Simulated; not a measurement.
**Formation energy and levels of the complex V_S-Sb_Al in SrAl2S4 (Cccm)**

Aim: at which Fermi levels does V_S-Sb_Al in SrAl2S4 (Cccm) change its charge? The model is a cell of 56 host atoms with 1 site emptied and Sb put on another atom's site.

Program: an electronic-structure code. Level of theory: place-levels on PBEsol runs: charge-transition levels and formation energies with image-charge correction and potential alignment at the atomic sites. Results are calculated unless marked as measured.

### Step 1. Starting point

The cell holds 55 atoms: 8 Sr, 15 Al, 1 Sb and 31 S. Its edges and angles: a = 14.695 Å, b = 11.978 Å, c = 11.937 Å, α = 75.8°, β = 52.2°, γ = 52.0°. It derives from SrAl2S4 (space group Cccm). Nearest the centre at fractional (0.400, 0.519, 0.855): Sb14 at 1.12 Å, Al12 at 2.37 Å, S48 at 2.66 Å, S30 at 2.88 Å, S25 at 2.97 Å, Sr6 at 3.27 Å, S49 at 3.46 Å, S32 at 3.62 Å.

The host's dielectric constants go in as inputs: (5.15, 4.65, 4.64) for the electrons alone, (9.32, 8.46, 7.92) with the ions, computed on the host (DFPT, PBEsol).

The cell's shortest repeat is 11.8 Å.

### Step 2. The runs of each charge state

A transition level is the Fermi level at which two charge states cost the same, so each charge needs its own total energy, at its own relaxed structure.

The atoms start from small random displacements. Forces are taken at one point at (¼, ¼, ¼). The cell holds 1 electron more than the neutral one, with a uniform background that keeps it neutral on the whole. The electron count is odd, so at least one spin is unpaired; this run locks the moment at 1 μB.

One state's input; the others differ in charge, spin, start and seed, and in occupations where the table says so.

File qm1_M1.relax/input.yaml:

```yaml
crystal:
  lattice:
    - [0.0, 10.36681651, 10.41477529]
    - [5.9170856, 0.0, 10.41477529]
    - [5.9170856, 10.36681651, 0.0]
  atoms:
    - { symbol: Sr, position: [0.375, 0.875, 0.125] }
    - { symbol: Sr, position: [0.375, 0.875, 0.625] }
[... 1 atom line left out ...]
    - { symbol: Sr, position: [0.875, 0.375, 0.625] }
    - { symbol: Sr, position: [0.125, 0.625, 0.375] }
    - { symbol: Sr, position: [0.125, 0.625, 0.875] }
[... 1 atom line left out ...]
    - { symbol: Sr, position: [0.625, 0.125, 0.875] }
    - { symbol: Al, position: [0.11860937, 0.88139063, 0.11981371] }
[... 2 atom lines left out ...]
    - { symbol: Al, position: [0.61860937, 0.38139063, 0.61981371] }
[... 1 atom line left out ...]
    - { symbol: Sb, position: [0.38139063, 0.61860937, 0.88018629] }
[... 6 atom lines left out ...]
    - { symbol: Al, position: [0.13018629, 0.36981371, 0.13139063] }
[... 3 atom lines left out ...]
    - { symbol: S, position: [0.32363617, 0.67636383, 0.09106716] }
    - { symbol: S, position: [0.32363617, 0.67636383, 0.59106716] }
[... 1 atom line left out ...]
    - { symbol: S, position: [0.82363617, 0.17636383, 0.59106716] }
[... 1 atom line left out ...]
    - { symbol: S, position: [0.17636383, 0.82363617, 0.90893284] }
    - { symbol: S, position: [0.67636383, 0.32363617, 0.40893284] }
    - { symbol: S, position: [0.67636383, 0.32363617, 0.90893284] }
    - { symbol: S, position: [0.34106716, 0.15893284, 0.07363617] }
[... 4 atom lines left out ...]
    - { symbol: S, position: [0.15893284, 0.34106716, 0.92636383] }
[... 9 atom lines left out ...]
    - { symbol: S, position: [0.58256905, 0.58256905, 0.66743095] }
    - { symbol: S, position: [0.08256905, 0.58256905, 0.16743095] }
[... 2 atom lines left out ...]
    - { symbol: S, position: [0.58256905, 0.08256905, 0.66743095] }
[... 2 atom lines left out ...]
    - { symbol: S, position: [0.91743095, 0.91743095, 0.83256905] }
  host:
    repeats: [1, 1, 1]
    atoms:
      - { symbol: Sr, position: [0.375, 0.875, 0.125] }
      - { symbol: Sr, position: [0.375, 0.875, 0.625] }
      # ... 54 more atoms of the perfect host
total_charge: -1
basis:
  ecutwfc: 420
  xc_grid: 2
hamiltonian:
  xc: pbesol
kpoints:
  mp_grid: { grid: [1, 1, 1], shift: [0.25, 0.25, 0.25] }
magnetization:
  spin_polarized: true
  initial_magnetization: 1
  spin_locking: { lock_magnetization: hard }
scf:
  occupations: { method: fixed }
  max_iter: 80
output:
  forces: true
  charged_corrections:
    epsilon: [5.15, 4.65, 4.64]
    static_epsilon: [9.32, 8.46, 7.92]
    defect_position: [0.40014, 0.519295, 0.855177]
relax:
  f_tol: 0.03
  max_steps: 80
  random_displacement: { seed: 7950 }
checkpoint:
  write: "../qm1_M1.relax.run"
  compress: false
  write_wavefunctions: true
  write_every: 100000
```

Started as:

```bash
$ dft run input.yaml --threads 4 --pin off --max-ram 6594MiB --backend cpu --events-out ev --progress --plain --runs-dir out
```

The run of this state that the levels use, under PBEsol:

File qm1_M1.point/input.yaml:

```yaml
crystal:
  checkpoint: "../qm1_M1.relax.run"
  host: checkpoint
total_charge: -1
basis:
  ecutwfc: 420
  xc_grid: 2
hamiltonian:
  xc: pbesol
kpoints:
  mp_grid: { grid: [1, 1, 1], shift: [0.25, 0.25, 0.25] }
magnetization:
  spin_polarized: true
  initial_magnetization: 1
  spin_locking: { lock_magnetization: hard }
scf:
  occupations: { method: fixed }
  max_iter: 80
output:
  forces: true
  eigenvalues: true
  charged_corrections:
    epsilon: [5.15, 4.65, 4.64]
    static_epsilon: [9.32, 8.46, 7.92]
    defect_position: [0.40014, 0.519295, 0.855177]
  eigenstates: { localisation: true }
  populations: true
  efg: {}
checkpoint:
  read: "../qm1_M1.relax.run"
  write: "../qm1_M1.point.run"
  compress: false
  write_wavefunctions: false
  write_every: 100000
```

Relaxations under PBEsol at one point at (¼, ¼, ¼); times on 4 threads of Arm Neoverse V2, shared host:

| charge | moment (μB) | occupations | outcome | steps | largest displacement against the far atoms (Å) | time |
| --- | --- | --- | --- | --- | --- | --- |
| −1 | 1 | fixed | converged | 13 | 1.23 | 4.4 min |
| 0 | 0 | fixed | converged | 10 | 0.77 | 88 s |
| 0 | 2 | fixed | converged | 10 | 0.96 | 3.5 min |
| +1 | 1 | fixed | converged | 9 | 0.59 | 3 min |
| +2 | 0 | fixed | converged | 12 | 1.29 | 1.8 min |
| +2 | 2 | fixed | converged | 8 | 0.59 | 3.4 min |
| +3 | 1 | fixed | converged | 12 | 1.28 | 4.8 min |

Single points under PBEsol at one point at (¼, ¼, ¼); times on 4 threads of Arm Neoverse V2, shared host:

| charge | moment (μB) | occupations | outcome | time |
| --- | --- | --- | --- | --- |
| −1 | 1 | fixed | converged | 28 s |
| 0 | 0 | fixed | converged | 13 s |
| 0 | 2 | fixed | converged | 29 s |
| +1 | 1 | fixed | converged | 27 s |
| +2 | 0 | fixed | converged | 11 s |
| +2 | 2 | fixed | converged | 30 s |
| +3 | 1 | fixed | converged | 27 s |

Distances (Å) from the ideal centre to the nearest atoms after relaxation with PBEsol:

| charge | moment (μB) | 1. | 2. | 3. | 4. | 5. | 6. |
| --- | --- | --- | --- | --- | --- | --- | --- |
| −1 | 1 | Sb 0.29 | S 2.37 | Al 2.49 | S 2.87 | Sr 3.30 | S 3.49 |
| 0 | 0 | Sb 0.56 | Al 2.39 | S 2.59 | S 2.60 | S 3.35 | Sr 3.37 |
| 0 | 2 | Sb 0.40 | S 2.47 | Al 2.51 | S 3.02 | S 3.08 | Sr 3.35 |
| +1 | 1 | Sb 0.70 | Al 2.51 | S 2.64 | S 2.72 | S 3.21 | S 3.37 |
| +2 | 0 | Sb 0.66 | S 2.70 | S 2.79 | S 3.00 | Al 3.39 | S 3.49 |
| +2 | 2 | Sb 0.69 | Al 2.51 | S 2.63 | S 2.72 | S 3.20 | S 3.35 |
| +3 | 1 | Sb 0.66 | S 2.70 | S 2.79 | S 3.00 | Al 3.38 | Sr 3.48 |

### Step 3. Placing the levels, PBEsol

A charged cell interacts with its images and the background, and its potential has another zero than the host's. place-levels removes the first by a point-charge model, screened by the static dielectric constant since the ions have relaxed around the charge, and the second by comparing potentials at atoms far from the defect.

The host is a run of the defect-free crystal in the same cutoffs, grids and k-points, so that basis and sampling errors cancel in part in the differences. The host is run in a cell of 28 atoms on a matching mesh. Its band edges are searched through the zone by a band path, so the gap is smaller than, or equal to, that on the mesh. Chemical potentials are energies per atom of S (S12 rings, Pnnm, not the stable S8 form), Al (fcc) and Sb (A7 rhombohedral), run with the same functional and cutoff.

File levels.point.yaml:

```yaml
host:
  run: host.point.run
states: [qm1_M1.point.run, q0.point.run, q0_M2.point.run, qp1_M1.point.run, qp2.point.run, qp2_M2.point.run, qp3_M1.point.run]
geometry_from:
  qm1_M1.point.run: qm1_M1.relax.run
  q0.point.run: q0.relax.run
  q0_M2.point.run: q0_M2.relax.run
  qp1_M1.point.run: qp1_M1.relax.run
  qp2.point.run: qp2.relax.run
  qp2_M2.point.run: qp2_M2.relax.run
  qp3_M1.point.run: qp3_M1.relax.run
  host.point.run: host.relax.run
chemical_potentials:
  S:
    energy: -884.879081
    dataset: "<sha256 of the dataset>"
  Al:
    energy: -524.553864
    dataset: <sha256 of the dataset>
  Sb:
    energy: -6408.086395
    dataset: "<sha256 of the dataset>"
```

Started as:

```bash
$ dft place-levels levels.point.yaml -- --threads 4 --pin off --max-ram 6594MiB
```

Numbers of over 12 decimals in the logs are rounded to 6 here.

Log:

```text
[... repeated set-up lines and file paths are left out, and long positions are rounded to six places ...]
(+3/+2) 0.000 eV above the valence edge (-0.698 eV without the band-filling correction), 3.799 eV under the conduction edge
(+2/+1) 1.803 eV above the valence edge, 1.996 eV under the conduction edge; not on the lower envelope
(+1/0) 1.725 eV above the valence edge, 2.074 eV under the conduction edge; not on the lower envelope
(0/-1) 2.043 eV above the valence edge, 1.756 eV under the conduction edge
(+2/0) 1.764 eV above the valence edge, 2.035 eV under the conduction edge: charges between them are lowest nowhere
formation energy of charge +3: +2.160 eV with the Fermi level at the valence edge
formation energy of charge +2: +2.160 eV with the Fermi level at the valence edge
formation energy of charge +1: +3.963 eV with the Fermi level at the valence edge
formation energy of charge 0: +5.688 eV with the Fermi level at the valence edge
formation energy of charge -1: +7.732 eV with the Fermi level at the valence edge
  edges by pbesol, gap 3.799 eV; the host is sampled to repeats of 11.94 Å
  the defect's cells are sampled to repeats of 11.94 Å, like sampling
  charge +3: -69738.8456 eV with its correction of +1.426 eV, at epsilon [9.32, 8.46, 7.92], aligned at sites: -0.1944 eV, mean over 20 atomic sites at or beyond 5.92 Å from the defect at [0.4001, 0.5193, 0.8552], with +0.000000 for the charge's moments and [...]
  charge +2: -69735.0986 eV with its correction of +0.772 eV, at epsilon [9.32, 8.46, 7.92], aligned at sites: -0.0602 eV, mean over 20 atomic sites at or beyond 5.92 Å from the defect at [0.4001, 0.5193, 0.8552], with -0.044360 for the charge's moments and [...]
  charge +1: -69728.8505 eV with its correction of +0.223 eV, at epsilon [9.32, 8.46, 7.92], aligned at sites: +0.0002 eV, mean over 20 atomic sites at or beyond 5.92 Å from the defect at [0.4001, 0.5193, 0.8552], with -0.006140 for the charge's moments and [...]
  charge 0: +0.000 eV for its dipole among its images, +0.649 omitted
  charge -1: -69716.1920 eV with its correction of +0.157 eV, at epsilon [9.32, 8.46, 7.92], aligned at sites: +0.0661 eV, mean over 20 atomic sites at or beyond 5.92 Å from the defect at [0.4001, 0.5193, 0.8552], with +0.019259 for the charge's moments and [...]
  charge +2: states[5] (qp2_M2.point.run) stands 2.245 eV higher, with a moment of 2.00 μB against 0.00
  charge 0: states[2] (q0_M2.point.run) stands 0.273 eV higher, with a moment of 2.00 μB against 0.00
  of states[6] (qp3_M1.point.run): how wide its charge is, is not read beside other atoms or cores, and a band state would take no correction. [...]
  of states[4] (qp2.point.run): how wide its charge is, is not read beside other atoms or cores, and a band state would take no correction. [...]
  of states[3] (qp1_M1.point.run): how wide its charge is, is not read beside other atoms or cores, and a band state would take no correction. [...]
  of states[1] (q0.point.run): the far atoms show a dipole or second moment of the defect's charge, for which the correction takes or leaves out 0.649 eV: further moments aren't read, and the relaxed atoms' own pattern can pass for one, so compare a larger [...]
  of states[0] (qm1_M1.point.run): how wide its charge is, is not read beside other atoms or cores, and a band state would take no correction. [...]
  of states[5] (qp2_M2.point.run): how wide its charge is, is not read beside other atoms or cores, and a band state would take no correction. [...]
  of states[2] (q0_M2.point.run): its displacements don't fall off away from the defect: farther atoms stand 0.017 Å off the host's places. [...]
```

Elapsed: 0.35 s, on 4 threads of Arm Neoverse V2, shared host.

Levels between the charges placed, in eV above the valence top:

|  | gap (eV) | (+3/+2) | (+2/+1) | (+1/0) | (0/−1) |
| --- | --- | --- | --- | --- | --- |
| PBEsol | 3.80 | 0.00 | 1.80 | 1.73 | 2.04 |

Corrections by state:

| charge | moment (μB) | image terms and alignment (eV) | band filling (eV) | ε used | over the lowest of its charge, as the program ranks them, band filling apart (eV) |
| --- | --- | --- | --- | --- | --- |
| +3 | 1.0 | 1.426 | -0.698 | principal values (7.92, 8.46, 9.32) | 0.000 |
| +2 | 0.0 | 0.772 | - | principal values (7.92, 8.46, 9.32) | 0.000 |
| +1 | 1.0 | 0.223 | - | principal values (7.92, 8.46, 9.32) | 0.000 |
| 0 | 0.0 | 0.000 | - | - | 0.000 |
| −1 | 1.0 | 0.157 | - | principal values (7.92, 8.46, 9.32) | 0.000 |
| +2 | 2.0 | 0.600 | - | principal values (7.92, 8.46, 9.32) | 2.245 |
| 0 | 2.0 | 0.000 | - | - | 0.273 |

From the program's caveats on the states, each cut to its opening words:

- charge +3 (1 μB), +2, +1 (1 μB), −1 (1 μB), +2 (2 μB): how wide its charge is, is not read beside other atoms or cores, and a band state would take no correction
- charge +3 (1 μB): a band-filling correction moves a carrier to the host's band edge, which changes its energy by -0.698 eV
- charge +3 (1 μB): its displacements don't fall off away from the defect: farther atoms stand 0.052 Å off the host's places
- charge +3 (1 μB), +1 (1 μB): flagged: stability check not made
- charge +2: the far atoms show a dipole or second moment of the defect's charge, for which the correction takes or leaves out 0.089 eV: further moments aren't read, and [...]
- charge +2: its displacements don't fall off away from the defect: farther atoms stand 0.046 Å off the host's places
- charge +1 (1 μB): its displacements don't fall off away from the defect: farther atoms stand 0.029 Å off the host's places
- charge 0: the far atoms show a dipole or second moment of the defect's charge, for which the correction takes or leaves out 0.649 eV: further moments aren't read, and [...]
- charge −1 (1 μB): its displacements don't fall off away from the defect: farther atoms stand 0.054 Å off the host's places
- charge +2 (2 μB): its alignment with the host at atomic sites is doubtful: the mean over the far sites moves by +0.0539 eV from their farther parts to their nearer, more than [...]
- charge +2 (2 μB): its displacements don't fall off away from the defect: farther atoms stand 0.038 Å off the host's places
- charge +2 (2 μB): its moments are held at its close (magnetization.spin_locking), by a field of 0.883 eV a Bohr magneton, and its energy and levels are of the state that this [...]
- charge 0 (2 μB): its displacements don't fall off away from the defect: farther atoms stand 0.017 Å off the host's places

Chemical potentials of the elements' reference phases, run alike. Formation energy by charge state (elemental references; gap 3.80 eV):

| charge | at valence top (eV) | at conduction bottom (eV) | correction included (eV) |
| --- | --- | --- | --- |
| +3 | 2.16 | 13.56 | 0.73 |
| +2 | 2.16 | 9.76 | 0.77 |
| +1 | 3.96 | 7.76 | 0.22 |
| 0 | 5.69 | 5.69 | 0.00 |
| −1 | 7.73 | 3.93 | 0.16 |

Fermi level (eV), lowest formation energy (eV) and a bar from the least value:
```
     0.00       2.16 
     0.35       2.85 ######
     0.69       3.54 ############
     1.04       4.23 ##################
     1.38       4.92 ########################
     1.73       5.61 ##############################
     2.07       5.66 ##############################
     2.42       5.31 ###########################
     2.76       4.97 ########################
     3.11       4.62 #####################
     3.45       4.28 ##################
     3.80       3.93 ###############
```

The lowest state changes at 0.00 eV (+3/+2), 1.76 eV (+2/0) and 2.04 eV (0/−1) above the valence top. The step +2/0 skips a computed charge state: negative-U behaviour.

### Step 4. Another choice

In this try the input is made faulty on purpose, to show what that does.

Another version of the file is tried.

levels.try0.yaml is levels.point.yaml with these lines changed:

```diff
-  run: host.point.run
+  run: qm1_M1.point.run
```

Started as:

```bash
$ dft place-levels levels.try0.yaml -- --threads 4 --pin off --max-ram 6594MiB
```

Log:

```text
Error: geometry_from (host.point.run): no state or end of a change is of that run, nor, for geometry_from, the host
```

The job ended after 0.01 s (4 threads of Arm Neoverse V2, shared host).

The change: a defect cell named as host.

The command refused this file.

### Step 5. Summary of results

```
gap of the host                                                             : 3.80 eV (PBEsol)
level (plus 3/plus 2)                                                       : 0.00 eV above the valence top (-0.70 eV above the valence top without the band-filling term)
level (plus 2/plus 1)                                                       : 1.80 eV above the valence top, not a change between lowest states
level (plus 1/0)                                                            : 1.73 eV above the valence top, not a change between lowest states
level (0/minus 1)                                                           : 2.04 eV above the valence top
level (plus 2/0)                                                            : 1.76 eV above the valence top
lowest of the charges placed, just above the valence top (0.02 eV)          : +2
lowest of the charges placed, just below the conduction bottom (0.02 eV)    : −1
lowest formation energy at mid-gap of the charges run, elemental references : 5.69 eV
```

What this shows: Of the charges placed (−1, 0, +1, +2 and +3), the lowest changes at 1.76 eV (+2/0) and 2.04 eV (0/−1) above the valence top, in a gap of 3.80 eV. (+2/0) passes over charge +1, which lies 0.04 eV above the two there; a lower structure or spin state of it, if missed, would change that. Charges below −1 were not placed, so these runs say nothing of levels that involve them. States placed: +3 at 1 μB; +2 at 0 μB and 2 μB; +1 at 1 μB; 0 at 0 μB and 2 μB; −1 at 1 μB. Other spin states or structures, where not listed, weren't placed. The program finds carriers beyond a band edge of the host and adds a band-filling term at charge +3 (-0.70 eV); steps to such a charge show no bound level, and a defect level inside a band would be read the same way. Sb is taken at its element; compounds, which aren't counted here, bound the chemical potentials and would shift these formation energies. The program doubts the alignment of potentials for at least one state, a sign that the cell is small. What this leaves open: one k-point off the zone centre stands for the whole zone; PBEsol makes the gap too small and tends to spread out bound carriers; spin–orbit coupling, which can matter with heavy atoms, is left out.

[Logs are printed without paths, hosts, clocks, repeated set-up lines and the standing remarks that a program may print on its own settings, such as how far it seeks lower states.]

[Hosts, paths, dates, database ids (printed as entryN), source tags and the programs' standing remarks are cut or masked in the printed files.]

[Where a table of states has a column of steps, it counts the stored structures, which are thinned; the runs took as many ionic steps or more.]

[A defect's name tells the site on which it was built; relaxed atoms can leave that site.]

[For some hosts the program warned that the k-mesh of the response run may be too coarse for force constants and the static dielectric constant; such warnings are not shown here.]
